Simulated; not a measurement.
# Quasiparticle gap of Te2Mo (layers cut from the bulk crystal), part 2 of 2

Wanted: the fundamental gap of Te2Mo (layers cut from the bulk crystal) with a many-body correction, and what it costs.

PBEsol, then G0W0 on it, plane waves, PAW. Known limits of the many-body steps: not at the basis limit; coarse mesh for a sheet; no spin-orbit coupling.

So far. Step 3 (The PBEsol band structure): The gap is indirect, with the least direct gap 0.05 eV higher.

**4. One-shot GW**

G0W0 replaces the xc potential by the self-energy, built once from these orbitals. Only a window of levels is corrected, while the sums run over the empty bands that the input names.

This step: G0W0 on PBEsol, plane waves, PAW.

The input, input.yaml:

```yaml
crystal:
  lattice:
    - [3.4442427173, 0.0, 0.0]
    - [-1.7221213586, 2.98280169, 0.0]
    - [0.0, 0.0, 30.5]
  atoms:
    - { symbol: Te, position: [0.3333333333, 0.6666666667, 0.4404695171] }
    - { symbol: Mo, position: [0.6666666667, 0.3333333333, 0.5] }
    - { symbol: Te, position: [0.3333333333, 0.6666666667, 0.5595304829] }
  periodic: [true, true, false]
kpoints:
  mp_grid: { grid: [9, 9, 1] }
hamiltonian:
  xc: pbesol
scf:
  occupations: { method: fixed }
  convergence: { dr2_threshold: 1.0e-10 }
gw:
  n_empty_bands: 711
  ecut_chi: 100.0
  qp_bands: [v2, c2]
  qp_kpoints: band_edges
  screening: { model: contour_deformation }
```

Run with:

```console
$ dft run input.yaml --threads 32 --pin off --max-ram 129024MiB --backend cuda --events-out ev --progress --plain --runs-dir out --devices 1 --max-vram 157GiB  # rebuilt from the run's record
```

Numbers of over 12 decimals in the logs are rounded to 6 here.

Log:

```text
GPUs: using 1 of 1 available (devices: 1).
[...]
GPU FFT provider: cuFFT
GPU libraries: cuBLAS 13.8.1, cuFFT 12.4.0, cuSOLVER 12.3.2
[...]
Crystal: 3 atoms, lattice volume = 313.342 Å³
Basis set: ecut = 420 eV, 6089 PW (Γ)
Bands: 28, of which v1, the nominal top of the filled ones, is band 23 counted from 1 (22 counted from 0)
Symmetry: 12 space group operations
[...]
k-points: 12 of 81 (time reversal used)
[...]
GPU buffer pool allocated for 124416 grid points (all kernels)
[...]
SCF iter   1: F=—  HF=-18701.259101 eV  |F-HF|=—  |Δ(HF+E_count)|=         —  Δρ=2.89e-3  dr2=1.58e-2  ethr=1.77e-3  ⟨swp⟩=7.5  Hψ=1664  notcnv=0  defer=36
[...]
SCF iter  10: F=-18701.262551 eV  HF=-18701.262551 eV  |F-HF|=1.82e-11  |Δ(HF+E_count)|=  4.00e-11  Δρ=5.03e-8  dr2=9.48e-12  ethr=1.00e-12  ⟨swp⟩=20.2  Hψ=2275  notcnv=0
SCF 1 converged in 10 iterations: F = -18701.262551 eV  dr2 = 9.48e-12
[...]
the band table was solved once the SCF had ended and its energy, with any forces and stress, was formed, with the checks that follow a solve (2113 applications of the Hamiltonian). They found nothing against the state; the energy, forces and stress were not computed again (output.eigenvalues in the input reference)
[...]
NSCF: frozen V_eff on 12 k-points
G₀W₀ screening: q 1/12
[... further progress lines ...]
[...]
SCF converged after 10 iterations
Free energy (F): -18701.262551 eV
[...]
Internal energy: -18701.262551 eV  (E = F + TS)
E sigma→0 (E₀):  -18701.262551 eV
Fermi energy:    -4.885384 eV
[...]
--- Band table (eV; the first three rows and the last of 12) ---
[... rows of the band table ...]
  ° read free of the cell's end (the report's vacuum.weakly_bound_levels)
--- G₀W₀: contour deformation, 7 samples at zero and on the imaginary axis and 2 off it, 81 q-points, 711 empty bands' worth ---
  eigenvalues of the whole cell's RPA ε∞ on this k-mesh (on a slab, of 1 + 4πα/V) = 1.1996, 5.0972, 5.0972; static W/v taken at q = 0 is 0.403611
  bands read: the sum over 734 bands ends inside a degenerate multiplet in 1 slot, whose members it reads at an even weight; the widest, k=0: bands 734 to 735 (counted from 1) at 1/2 each
  gw.qp_kpoints: band_edges: 10 of 12 stored k-points solved, in 1 pass; an edge of the gap read off the rows below is read off those points alone
    valence top: of the k-points left out ik 5 came nearest to being solved in a further pass, in band 23 (counted from 1, as in the quasiparticle table): it holds the edge there only if its correction is more favourable than any solved in that band by at least 0.645 eV; those differ by 0.291 eV
    conduction bottom: of the k-points left out ik 5 came nearest to being solved in a further pass, in band 24 (counted from 1, as in the quasiparticle table): it holds the edge there only if its correction is more favourable than any solved in that band by at least 0.473 eV; those differ by 0.240 eV
    ik  band        ε_KS         Σx   Σc(E_QP)       V_xc       Z   E_QP_lin       E_QP  E_QP is
     1    22     -5.6050   -17.9366     0.9056   -16.8290  0.7206    -5.8082    -5.8070  root
     1    23     -5.5808   -17.9902     0.7423   -17.1698  0.6965    -5.6590    -5.6588  root
     1    24     -2.1558   -12.2807    -4.0207   -16.6611  0.6873    -1.7892    -1.7961  root
     1    25     -2.1469   -12.8814    -3.8986   -17.2353  0.7152    -1.6822    -1.6916  root
     2    22     -5.8794   -19.0609     1.1874   -17.8042  0.6884    -5.9489    -5.9487  root
     2    23     -5.7270   -18.3478     0.8315   -17.4634  0.6925    -5.7799    -5.7798  root
     2    24     -3.2614   -12.6650    -3.7448   -16.8467  0.7104    -2.8170    -2.8246  root
     2    25     -2.5788   -13.4255    -3.9081   -17.8770  0.7188    -2.0230    -2.0354  root
     3    22     -5.9762   -17.8191     0.9969   -16.7388  0.6870    -6.0600    -6.0597  root
     3    23     -5.3588   -18.1766     0.8353   -17.1848  0.7109    -5.5162    -5.5154  root
     3    24     -3.4011   -13.4725    -3.9343   -17.9109  0.7001    -2.8866    -2.8969  root
     3    25     -2.9351   -14.3924    -3.8215   -18.6898  0.6967    -2.4485    -2.4591  root
     4    22     -5.7829   -16.8721     0.9434   -15.7271  0.7050    -5.9862    -5.9845  root
     4    23     -5.0133   -16.9749     0.7225   -15.9690  0.7300    -5.2992    -5.2967  root
     4    24     -3.2083   -15.8703    -4.0217   -20.4915  0.6853    -2.5929    -2.6088  root
     4    25     -3.0843   -14.1638    -4.3270   -19.0335  0.6850    -2.5266    -2.5416  root
     6    22     -5.8775   -16.6761     1.2747   -14.9955  0.7254    -6.2897    -6.2833  root
     6    23     -5.4207   -18.8417     0.8167   -17.9668  0.6972    -5.4790    -5.4789  root
     6    24     -3.5749   -12.9352    -3.5719   -16.9603  0.7121    -3.1145    -3.1218  root
     6    25     -2.8666   -14.0550    -4.0683   -18.6062  0.6922    -2.3714    -2.3837  root
     7    22     -6.4090   -17.3564     1.5626   -15.4328  0.7066    -6.7762    -6.7698  root
     7    23     -5.1738   -17.7775     0.6386   -17.0036  0.7093    -5.3097    -5.3092  root
     7    24     -3.4173   -13.7808    -3.7787   -18.0610  0.7014    -2.9061    -2.9159  root
     7    25     -2.9788   -15.4520    -4.3943   -20.4316  0.6777    -2.3747    -2.3935  root
     8    22     -6.3864   -16.4456     1.3386   -14.7824  0.7035    -6.7190    -6.7110  root
     8    23     -5.0505   -17.1790     0.5267   -16.4893  0.7139    -5.2142    -5.2135  root
     8    24     -3.2390   -15.5060    -4.1186   -20.2100  0.6842    -2.6383    -2.6537  root
     8    25     -2.8365   -14.9765    -4.4424   -19.9738  0.6753    -2.2617    -2.2817  root
     9    22     -6.1567   -17.0303     1.4666   -15.1589  0.7171    -6.5685    -6.5613  root
     9    23     -5.2500   -18.3669     0.6004   -17.7176  0.6979    -5.2989    -5.2988  root
     9    24     -3.5601   -13.2223    -3.5676   -17.2493  0.7090    -3.0932    -3.1007  root
     9    25     -2.9207   -15.5870    -4.5041   -20.6838  0.6743    -2.3071    -2.3280  root
    10    22     -6.5953   -17.8586     1.7022   -15.8160  0.6976    -6.9416    -6.9356  root
    10    23     -5.0673   -17.8928     0.3496   -17.5086  0.6997    -5.1019    -5.1018  root
    10    24     -3.3667   -15.0035    -4.0005   -19.5562  0.6898    -2.8018    -2.8146  root
    10    25     -2.8251   -12.9428    -3.8907   -17.3626  0.7152    -2.2849    -2.2960  root
    11    22     -6.7348   -18.4375     1.7985   -16.3388  0.6889    -7.0398    -7.0350  root
    11    23     -4.8854   -18.0851     0.1606   -17.9319  0.6982    -4.8780    -4.8780  root
    11    24     -3.5638   -15.3242    -3.9224   -19.8189  0.6920    -2.9792    -2.9915  root
    11    25     -3.1098   -12.9047    -3.7952   -17.2361  0.7180    -2.5630    -2.5736  root
```

Run time: 32 s. Hardware: 1 × NVIDIA GB200 with 32 threads of Arm Neoverse V2, shared host; peak memory 3.5 GiB.

This step gave:

* bands summed: 734
* plane waves in the screening matrix: 703
* q-points in the mesh: 81
* G0W0 gap on the mesh: 1.756 eV
* k of the valence top: 0.3333, 0.3333, 0
* k of the conduction bottom: 0.1111, 0.2222, 0
* starting gap on the mesh: 1.310 eV
* Z at the valence top: 0.6982
* Z at the conduction bottom: 0.7121
* least direct G0W0 gap on the computed points: 1.886 eV

The gap on the mesh goes from 1.31 eV to 1.76 eV, a correction of +0.45 eV. Between the two edge states, bare exchange in place of the xc potential would open the gap by 4.18 eV, and correlation takes back 3.73 eV. The start differs from the 1.27 eV found before because this mesh misses an edge.

Limits: finite bands, cutoff and mesh; coarse mesh for a sheet; no spin-orbit coupling. v1 is the top filled band, c1 the lowest empty one. Levels before and after the correction, in eV, zero at the valence-band top of each column:

```csv
,conduction bottom,valence top
Kohn-Sham,1.31,0.00
G0W0,1.76,0.00
```

```csv
,level,occupation,energy (eV)
Kohn-Sham,(0.111 0.222 0) v2,2,-0.992
Kohn-Sham,(0.111 0.222 0) v1,2,-0.535
Kohn-Sham,(0.111 0.222 0) c1,0,1.310
Kohn-Sham,(0.111 0.222 0) c2,0,2.019
Kohn-Sham,(0.333 0.333 0) v2,2,-1.849
Kohn-Sham,(0.333 0.333 0) v1,2,0.000
Kohn-Sham,(0.333 0.333 0) c1,0,1.322
Kohn-Sham,(0.333 0.333 0) c2,0,1.776
G0W0,(0.111 0.222 0) v2,2,-1.405
G0W0,(0.111 0.222 0) v1,2,-0.601
G0W0,(0.111 0.222 0) c1,0,1.756
G0W0,(0.111 0.222 0) c2,0,2.494
G0W0,(0.333 0.333 0) v2,2,-2.157
G0W0,(0.333 0.333 0) v1,2,0.000
G0W0,(0.333 0.333 0) c1,0,1.886
G0W0,(0.333 0.333 0) c2,0,2.304
```

How the two edges are built up, in eV (the quasiparticle level is the starting level plus Σx plus Σc less Vxc):

```csv
run,edge,start,Σx,Σc,Vxc,Z,QP
G0W0,valence top,-4.89,-18.09,0.16,-17.93,0.70,-4.88
G0W0,conduction bottom,-3.57,-12.94,-3.57,-16.96,0.71,-3.12
```

The mesh misses an edge: the PBEsol gap is 1.31 eV on it and 1.27 eV over path and its own mesh together. Taking the shift of +0.45 eV as rigid gives 1.72 eV for the zone.

**5. Spin-orbit coupling**

Spin-orbit coupling can split or shift the edges; a non-collinear run measures by how much.

This step: DFT, PBEsol with spin-orbit coupling, plane waves, PAW.

input.yaml, the sections that differ from step 4:

```yaml
kpoints:
  mp_grid: { grid: [6, 6, 1] }
  band_path:
    path:
      - [0.0, 0.0, 0.0]
      - [0.5, 0.0, 0.0]
      - [0.3333333333, 0.3333333333, 0.0]
      - [0.1666666667, 0.1666666667, 0.0]
    npoints: 1
scf:
  occupations: { method: fermi_dirac, width: 0.02 }
  n_extra_bands: 10
magnetization:
  noncollinear: true
  spin_orbit: true
output:
  eigenvalues: true
  forces: true
  stress: true
# crystal, hamiltonian: as in step 4
# gw: removed
```

Log:

```text
[...]
GPUs: using 1 of 1 available (devices: 1).
[...]
non-collinear run that drives no moment, with spin-orbit: no starting moment large enough to seed its density (crystal.atoms[].spin), no starting occupations that ask for one, no magnetisation constraint and no magnetic field, so the semilocal B_xc is pinned to zero
[...]
GPU FFT provider: cuFFT
GPU libraries: cuBLAS 13.8.1, cuFFT 12.4.0, cuSOLVER 12.3.2
[...]
Crystal: 3 atoms, lattice volume = 313.342 Å³
Basis set: ecut = 420 eV, 6089 PW (Γ), exchange–correlation on 48×48×432 points (8 copies of the dense FFT grid, shifted against one another)
Bands: 56, of which v1, the nominal top of the filled ones, is band 46 counted from 1 (45 counted from 0)
Symmetry: 12 space group operations + 12 with time reversal
[...]
k-points: 7 of 36 (time reversal used)
Projection manifold: j_resolved (fully-relativistic pseudo-atomic orbitals)
[...]
GPU buffer pool allocated for 124416 grid points (all kernels)
[...]
SCF iter   1: F=—  HF=-18708.450020 eV  |F-HF|=—  |Δ(HF+E_count)|=         —  Δρ=2.39e-2  dr2=2.42e0  dr2_m=0.00e0 (ungated)  ethr=3.10e-3  |M|=0.00e0 ∫|m|=0.00e0 μB  |m|>n=0.0e0 m-floor=0.0e0 τ_xc=0.0e0  β_m=0.30  ⟨swp⟩=19.7  Hψ=3054  notcnv=0
[...]
spin=Noncollinear: Resta preconditioning applied to the charge; magnetization (m_x, m_y, m_z) channels mix plain (no charge-response kernel on spin).
SCF iter   2: F=—  HF=-18707.911597 eV  |F-HF|=—  |Δ(HF+E_count)|=   5.38e-1  Δρ=1.09e-2  dr2=8.30e-1  dr2_m=0.00e0 (ungated)  ethr=3.10e-3  |M|=0.00e0 ∫|m|=0.00e0 μB  |m|>n=0.0e0 m-floor=0.0e0 τ_xc=0.0e0  β_m=0.38  ⟨swp⟩=3.1  Hψ=781  notcnv=0  defer=22
[...]
SCF iter   9: F=-18707.703877 eV  HF=-18707.703877 eV  |F-HF|=2.43e-9  |Δ(HF+E_count)|=   1.13e-7  Δρ=1.38e-6  dr2=9.57e-9  dr2_m=0.00e0 (ungated)  ethr=2.17e-10  |M|=0.00e0 ∫|m|=0.00e0 μB  |m|>n=0.0e0 m-floor=0.0e0 τ_xc=0.0e0  ⟨swp⟩=23.1  Hψ=2476  notcnv=0
SCF 1 converged in 9 iterations: F = -18707.703877 eV  dr2 = 9.57e-9
[...]
SCF converged after 9 iterations
Magnetization: |M| = 0.0000 μB,  M = (+0.0000, +0.0000, +0.0000) μB
Absolute magnetization: 0.0000 μB (∫|m|)
  site 0: m = (+0.0000, +0.0000, +0.0000) μB, |m| = 0.0000 μB  (R = 1.11 Å)
  site 1: m = (+0.0000, +0.0000, +0.0000) μB, |m| = 0.0000 μB  (R = 1.11 Å)
  site 2: m = (+0.0000, +0.0000, +0.0000) μB, |m| = 0.0000 μB  (R = 1.11 Å)
Free energy (F): -18707.703877 eV
[...]
Internal energy: -18707.703877 eV  (E = F + TS)
E sigma→0 (E₀):  -18707.703877 eV
Fermi energy:    -4.207907 eV
[...]
--- Forces (eV/Å), atoms counted from 1 ---
  atom   1  Te    -0.00000000    -0.00000000    -0.10167562
  atom   2  Mo     0.00000000     0.00000000     0.00000000
  atom   3  Te    -0.00000000    -0.00000000     0.10167562
  max |Σ_I F_I| component: 1.39e-17 eV/Å
--- 2D stress c σ (N/m, compression-positive) ---
        1.811862       0.000000       0.000000
        0.000000       1.811862       0.000000
        0.000000       0.000000       0.000000
  P = ½ c Tr σ = 1.8119 N/m
--- Band table (eV; the first three rows and the last of 7) ---
[... rows of the band table ...]
  ° read free of the cell's end (the report's vacuum.weakly_bound_levels)
```

It took 1.7 s on 1 × NVIDIA GB200 with 32 threads; peak memory 1.3 GiB.

This step gave:

```
gap                             : 1.119 eV
valence top at                  : K
conduction bottom at            : k = (0.167, 0.167, 0.000)
least direct gap                : 1.183 eV
cell height                     : 30.50 Å
thickness between outer atoms   : 3.631 Å
ionisation potential (top face) : 4.756 eV
electron affinity (top face)    : 3.637 eV
```

The gap stands −0.15 eV against PBEsol.

With spin-orbit coupling the PBEsol gap goes from 1.271 eV to 1.119 eV, a change of −0.152 eV, read at the same corners and edge points and on the mesh. Added to the G0W0 gap, 1.716 eV (1.756 eV on the mesh, less 0.040 eV for edges off it), it gives 1.565 eV.

**6. Outcome**

| Item | Value |
| --- | --- |
| PBEsol gap | 1.27 eV, indirect (only 49 meV under the direct gap) |
| G0W0 gap on the mesh | 1.76 eV, from k = (0.333, 0.333, 0.000) to k = (0.111, 0.222, 0.000) |
| G0W0 gap over the zone (rigid shift) | 1.72 eV |
| with the spin-orbit change | 1.56 eV |
| GW settings | 9×9×1 mesh, 711 empty bands, screening to 100 eV |
| known limits | not at the basis limit; coarse mesh for a sheet |

What this shows: The correction moves the gap on the mesh from 1.31 eV to 1.76 eV (+0.45 eV): the valence edge shifts by +0.01 eV and the conduction edge by +0.45 eV on the run's own scale; in a sheet such absolute shifts are far from their band limit. Z is 0.70 and 0.71 at the edges. The GW step took 32 s, about 20 times the 1.6 s of the PBEsol step. The run is at finite bands, cutoff and mesh; with a second rung (313 bands and 55 eV gave 1.74 eV, 734 bands and 100 eV 1.76 eV), a line in one over the bands estimates the limit at 1.77 eV on this mesh. The mesh in the plane is coarse for a sheet; gap and any exciton binding can still move on denser ones.

[Paths, hosts, dates, memory and timing lines, banners, echoed tables and standing remarks are left out of the program output.]

[Logs are printed without paths, hosts, clocks, repeated set-up lines and the standing remarks that a program may print on its own settings, such as how far it seeks lower states.]

[Runs of the session that timed out or met a known fault of the program may be left out.]

[Cells called generated may have been cut or substituted from an entry of the Crystallography Open Database or the Materials Project.]

[Hosts, paths, dates, database ids (printed as entryN), source tags and the programs' standing remarks are cut or masked in the printed files.]
